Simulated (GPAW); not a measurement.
# Cost against accuracy in the optics of ZnS, part 2 of 2

Aim: to see which settings the spectrum of ZnS depends on, and what each costs. The cell comes from an older database entry, whose edges can differ from later determinations, mostly by under a per cent.

GPAW 26.7.0; DFT, LDA, plane-wave PAW (GPAW data sets), scalar-relativistic, RPA, optical limit.

So far, electronic dielectric constant ε∞, mean over x, y and z (by symmetry where fewer were run): step 4 (dielectric function, RPA) 6.04.

The database entry behind the starting cell differs from later determinations by our own check (about 0.1 % short), so it need not match the best structure at ambient conditions.

## (8) Scissors of 1.6 eV

The gap is opened by hand; the transitions move up and the static response falls.

df.py reads:

```python
from gpaw.response.df import DielectricFunction

df = DielectricFunction('full.gpw', frequencies={'type': 'nonlinear', 'domega0': 0.03, 'omega2': 8},
                        ecut=50,
                        eta=0.15,
                        nbands=40,
                        eshift=1.6,
                        txt='df.txt')
for direction in ['x']:
    df.get_dielectric_function(xc='RPA', direction=direction, filename=f'df_{direction}.csv')
```

The run is started by

```console
$ OMP_NUM_THREADS=1 python df.py
```

Numbers of over 12 decimals in the logs are rounded to 6 here.

Output:

```text
Using integrator: PointIntegrator
NonLinearFrequencyDescriptor(from 0.000 to 58.501 eV, 485 points)
Nonperiodic BCs:  [False False False]
Using integrator: PointIntegrator
NonLinearFrequencyDescriptor(from 0.000 to 58.501 eV, 485 points)
Nonperiodic BCs:  [False False False]

Calculating chi0 body with:
    Ground state adapter containing:
    Number of spins: 1
    Number of kpoints: 1331
    Number of irreducible kpoints: 56
    Number of completely occupied states: 9
    Number of partially occupied states: 9

    Linear response parametrization:
    q_c: [0.0, 0.0, 0.0]
[...]
Calculating chi0 optical extensions with:
    Ground state adapter containing:
    Number of spins: 1
    Number of kpoints: 1331
    Number of irreducible kpoints: 56
    Number of completely occupied states: 9
    Number of partially occupied states: 9

    Linear response parametrization:
    Number of frequency points: 485
    Planewave cutoff: 50.0
    Number of bands: 40
    Number of planewaves: 27
    Broadening (eta): 0.15
Integrating chi0 head and wings.

Symmetries of q_c:
    Direct symmetries (Uq -> q): 24
    Indirect symmetries (TUq -> q): 24
In total 48 allowed symmetries.

56 groups of equivalent kpoints. 95.792637% reduction.

Integral kind: spectral function wings
```

Run time: 7 s. Hardware: 1 thread of Arm Neoverse V1, shared host; peak memory 0.22 GiB.

This step gave:

* electronic dielectric constant ε∞, mean over x, y and z (by symmetry where fewer were run): 4.946
* main peak of Im epsilon, first axis: 7.382 eV

The Im ε has structure finer than the step of the table below, so its rows give means over 0.5 eV, whole bins alone (the curve runs from 0 to 14.0 eV). Peaks (eV: height): base run 3.85: 5.26, 4.52: 7.02, 5.77: 10.5, 7.85: 6.39; scissors of 1.6 eV 6.07: 7.02, 7.38: 10.5, 9.48: 6.46.

The runs together. Im ε against photon energy; means over each step:

| photon energy (eV) | base run | scissors of 1.6 eV |
| --- | --- | --- |
| 0.5 | 0.0343 | 0.0121 |
| 1.0 | 0.0830 | 0.0254 |
| 1.5 | 0.245 | 0.0414 |
| 2.0 | 0.618 | 0.0632 |
| 2.5 | 1.37 | 0.0992 |
| 3.0 | 1.68 | 0.203 |
| 3.5 | 2.80 | 0.604 |
| 4.0 | 4.59 | 1.25 |
| 4.5 | 6.23 | 1.57 |
| 5.0 | 5.44 | 2.42 |
| 5.5 | 8.45 | 4.49 |
| 6.0 | 9.82 | 6.03 |
| 6.5 | 7.80 | 5.33 |
| 7.0 | 4.76 | 7.77 |
| 7.5 | 5.78 | 9.82 |
| 8.0 | 5.65 | 8.74 |
| 8.5 | 4.59 | 4.92 |
| 9.0 | 3.44 | 5.64 |
| 9.5 | 2.88 | 5.88 |
| 10.0 | 2.30 | 4.77 |
| 10.5 | 2.37 | 3.71 |
| 11.0 | 2.00 | 3.10 |
| 11.5 | 1.63 | 2.38 |
| 12.0 | 1.62 | 2.40 |
| 12.5 | 1.43 | 2.15 |
| 13.0 | 1.27 | 1.71 |
| 13.5 | 1.01 | 1.62 |

ε∞ goes from 6.04 to 4.95 and the main peak goes from 5.78 to 7.38 eV, at about the same cost with the bands' step included (this step alone took 7 s, against 6.9 s).

## (9) Scissors of 2 eV

Changes to df.py since step 8:

```diff
@@ -6,3 +6,3 @@
                         nbands=40,
-                        eshift=1.6,
+                        eshift=2.0,
                         txt='df.txt')
```

The run is started by

```console
$ OMP_NUM_THREADS=1 python df.py
```

Output:

```text
Using integrator: PointIntegrator
NonLinearFrequencyDescriptor(from 0.000 to 58.501 eV, 485 points)
Nonperiodic BCs:  [False False False]
Using integrator: PointIntegrator
NonLinearFrequencyDescriptor(from 0.000 to 58.501 eV, 485 points)
Nonperiodic BCs:  [False False False]

Calculating chi0 body with:
    Ground state adapter containing:
    Number of spins: 1
    Number of kpoints: 1331
    Number of irreducible kpoints: 56
    Number of completely occupied states: 9
    Number of partially occupied states: 9

    Linear response parametrization:
    q_c: [0.0, 0.0, 0.0]
[...]
Calculating chi0 optical extensions with:
    Ground state adapter containing:
    Number of spins: 1
    Number of kpoints: 1331
    Number of irreducible kpoints: 56
    Number of completely occupied states: 9
    Number of partially occupied states: 9

    Linear response parametrization:
    Number of frequency points: 485
    Planewave cutoff: 50.0
    Number of bands: 40
    Number of planewaves: 27
    Broadening (eta): 0.15
Integrating chi0 head and wings.

Symmetries of q_c:
    Direct symmetries (Uq -> q): 24
    Indirect symmetries (TUq -> q): 24
In total 48 allowed symmetries.

56 groups of equivalent kpoints. 95.792637% reduction.

Integral kind: spectral function wings
```

The job ended after 7.4 s (1 thread; peak memory 0.22 GiB).

Numbers from this step:

```
electronic dielectric constant ε∞, mean over x, y and z (by symmetry where fewer were run) : 4.751
main peak of Im epsilon, first axis                                                        : 7.783 eV
```

The Im ε has structure finer than the step of the table below, so its rows give means over 0.5 eV, whole bins alone (the curve runs from 0 to 14.0 eV). Peaks (eV: height): base run 3.85: 5.26, 4.52: 7.02, 5.77: 10.5, 7.85: 6.39; scissors of 2 eV 6.49: 7.06, 7.79: 10.5, 9.89: 6.45.

The runs together. The Im ε by photon energy; means over each step:

| photon energy (eV) | base run | scissors of 2 eV |
| --- | --- | --- |
| 0.5 | 0.0343 | 0.00999 |
| 1.0 | 0.0830 | 0.0208 |
| 1.5 | 0.245 | 0.0333 |
| 2.0 | 0.618 | 0.0494 |
| 2.5 | 1.37 | 0.0724 |
| 3.0 | 1.68 | 0.113 |
| 3.5 | 2.80 | 0.270 |
| 4.0 | 4.59 | 0.638 |
| 4.5 | 6.23 | 1.39 |
| 5.0 | 5.44 | 1.70 |
| 5.5 | 8.45 | 2.82 |
| 6.0 | 9.82 | 4.61 |
| 6.5 | 7.80 | 6.24 |
| 7.0 | 4.76 | 5.47 |
| 7.5 | 5.78 | 8.48 |
| 8.0 | 5.65 | 9.86 |
| 8.5 | 4.59 | 7.85 |
| 9.0 | 3.44 | 4.81 |
| 9.5 | 2.88 | 5.81 |
| 10.0 | 2.30 | 5.73 |
| 10.5 | 2.37 | 4.66 |
| 11.0 | 2.00 | 3.51 |
| 11.5 | 1.63 | 2.94 |
| 12.0 | 1.62 | 2.34 |
| 12.5 | 1.43 | 2.42 |
| 13.0 | 1.27 | 2.05 |
| 13.5 | 1.01 | 1.67 |

ε∞ goes from 6.04 to 4.75 and the main peak goes from 5.78 to 7.78 eV, at about the same cost with the bands' step included (this step alone took 7.4 s, against 6.9 s).

## (10) The ladder

Times include the step that made the bands; memory is that of the last step alone.

Times are for 1 thread of Arm Neoverse V1, shared host. The runs compared:

| no. | run | electronic dielectric constant ε∞, mean over x, y and z (by symmetry where fewer were run) | main peak of Im epsilon, first axis (eV) | time | memory (GiB) |
| --- | --- | --- | --- | --- | --- |
| 1 | dielectric function, RPA | 6.038 | 5.778 | 69 s | 0.23 |
| 2 | scissors of 0.4 eV | 5.700 | 6.180 | 69 s | 0.23 |
| 3 | scissors of 0.8 eV | 5.414 | 6.581 | 69 s | 0.22 |
| 4 | scissors of 1.2 eV | 5.164 | 6.982 | 69 s | 0.22 |
| 5 | scissors of 1.6 eV | 4.946 | 7.382 | 69 s | 0.22 |
| 6 | scissors of 2 eV | 4.751 | 7.783 | 70 s | 0.22 |

## (11) Outcome

```json
{"electronic dielectric constant ε∞, mean over x, y and z (by symmetry where fewer were run) (RPA)": "6.04", "main peak of Im epsilon, first axis": "5.78 eV"}
```

What this shows: ε∞ moves most in “scissors of 2 eV” (-21 %), “scissors of 1.6 eV” (-18 %) and “scissors of 1.2 eV” (-14 %). On the mesh the gap is 1.86 eV and the least direct gap 1.86 eV. Across the runs of step 10 the electronic dielectric constant ε∞, mean over x, y and z (by symmetry where fewer were run) runs from 4.75 (scissors of 2 eV) to 6.04 (dielectric function, RPA). Excitons and phonon-assisted transitions are missing; LDA gaps are as a rule too small, which pulls the onset down and ε∞ up. The sum runs over mesh points, so small or evenly spaced maxima can still be ripples of the mesh. In this version of GPAW the matrix elements of the optical limit are incomplete, which can lower ε − 1 by up to a tenth where first-row anions or d states rule, and shift it by more in d metals.

[Machine, clock and banner lines and Python warnings are left out of the logs.]

[Logs are printed without paths, hosts, clocks, repeated set-up lines and the standing remarks that a program may print on its own settings, such as how far it seeks lower states.]

[Hosts, paths, dates, database ids (printed as entryN), source tags and the programs' standing remarks are cut or masked in the printed files.]
